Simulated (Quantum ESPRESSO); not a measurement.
# Au (Gold): vibrational entropy S against temperature, fitted and tested on a withheld row

The database entry behind the starting cell differs from later determinations by our own check (0.1 to 0.3 % short, probably kX units), so it need not match the best structure at ambient conditions.

System: Au (Gold), 1 Au in the cell, space group Fm-3m. Cell as run: a = 2.860, b = 2.860, c = 2.860 Å, angles 60.0, 60.0, 60.0°, 1 atoms. From the study “Au (Gold): phonons by linear response”.

Method: DFT LDA, scalar-relativistic, plane waves, GBRV ultrasoft pseudopotentials (Quantum ESPRESSO 7.5). Settings shared by all rows: cutoff 40 Ry, 16×16×16 k-mesh, Marzari-Vanderbilt occupations, smearing width 0.02 Ry, 4×4×4 q-mesh, acoustic sum rule “crystal”, DOS mesh 19×19×19. These are harmonic frequencies at zero temperature: anharmonic shifts and linewidths and thermal expansion are left out. Spin-orbit coupling is left out, which can matter for the heavy elements here.

Harmonic thermodynamic functions per atom, summed over the density of states scaled to three modes an atom; melting is ignored.

The table, with one value held back:

```tsv
temperature (K)	vibrational entropy S (J/mol-atom/K)
0	0.00
50	8.94
100	21.52
200	37.33
300	?
400	54.22
500	59.74
600	64.26
700	68.09
800	71.41
900	74.34
1000	76.96
```

Fit the rows given and predict the vibrational entropy S at temperature = 300 K.

**Law.** At high temperature the harmonic entropy is S = 3R [ln(T/θ₀) + 1] + b/T², with kθ₀ the geometric mean of ħω, so S − 3R ln T is a straight line in 1/T² (3R = 24.943 J/(mol K), T in K). Only rows from 300 K up are used. In symbols, S − 3R ln T = c0 + c1 (10⁴/T²), with vibrational entropy S in J/mol-atom/K.

**Fit.** Least squares on 7 rows: the means are 0.026951 for 10⁴/T² and -95.3033 for S − 3R ln T; the sums about the means are Sxx = 0.00210642 and Sxy = 0.00456969. So c1 = Sxy/Sxx = 2.1694 and c0 = -95.3033 − c1 × 0.026951 = -95.3618.

```tsv
temperature (K)	10⁴/T²	S − 3R ln T	computed	fit	computed − fit
400	0.0625	-95.2275	54.22	54.221	-0.001
500	0.04	-95.2735	59.74	59.738	0.002
600	0.027778	-95.3012	64.26	64.260	0.000
700	0.020408	-95.3162	68.09	68.089	0.001
800	0.015625	-95.3269	71.41	71.409	0.001
900	0.012346	-95.3349	74.34	74.340	0.000
1000	0.01	-95.3429	76.96	76.963	-0.003
```

The intercept is 3R (1 − ln θ₀), so θ₀ = exp(1 − c0/3R) = 124 K, or 86.4 cm⁻¹.

**Prediction.** At temperature = 300 K, 10⁴/T² = 0.11111, the fit gives S − 3R ln T = -95.1208, so the law predicts 47.151 J/mol-atom/K. The computed value is 47.15 J/mol-atom/K, within one unit of its last digit of the prediction. The row lies beyond the fitted rows, so this is an extrapolation.

Measured cost of this study's runs, whether or not they are used above (LDA, Au, 1 atom, k-mesh 16×16×16, cutoff 40 Ry), on shared hosts:

| program | run | q-mesh | hardware | wall time |
| --- | --- | --- | --- | --- |
| Quantum ESPRESSO's pw.x | SCF | – | 4 MPI ranks of Intel Xeon 6975P-C (Granite Rapids) | 5.5 s |
| Quantum ESPRESSO's ph.x | phonons by linear response | 4×4×4 | 4 MPI ranks of Intel Xeon 6975P-C (Granite Rapids) | 9.4 min |
| Quantum ESPRESSO's matdyn.x | phonon density of states | 4×4×4 | 1 thread of Intel Xeon 6975P-C (Granite Rapids) | 2.8 s |

Each time is that of one step. Some steps read the files of earlier runs, which need not all be listed here.

[Host names and launcher messages were left out of these logs when they were recorded.]

[Logs are printed without paths, hosts, clocks, repeated set-up lines and the standing remarks that a program may print on its own settings, such as how far it seeks lower states.]

[Hosts, paths, dates, database ids (printed as entryN), source tags and the programs' standing remarks are cut or masked in the printed files.]
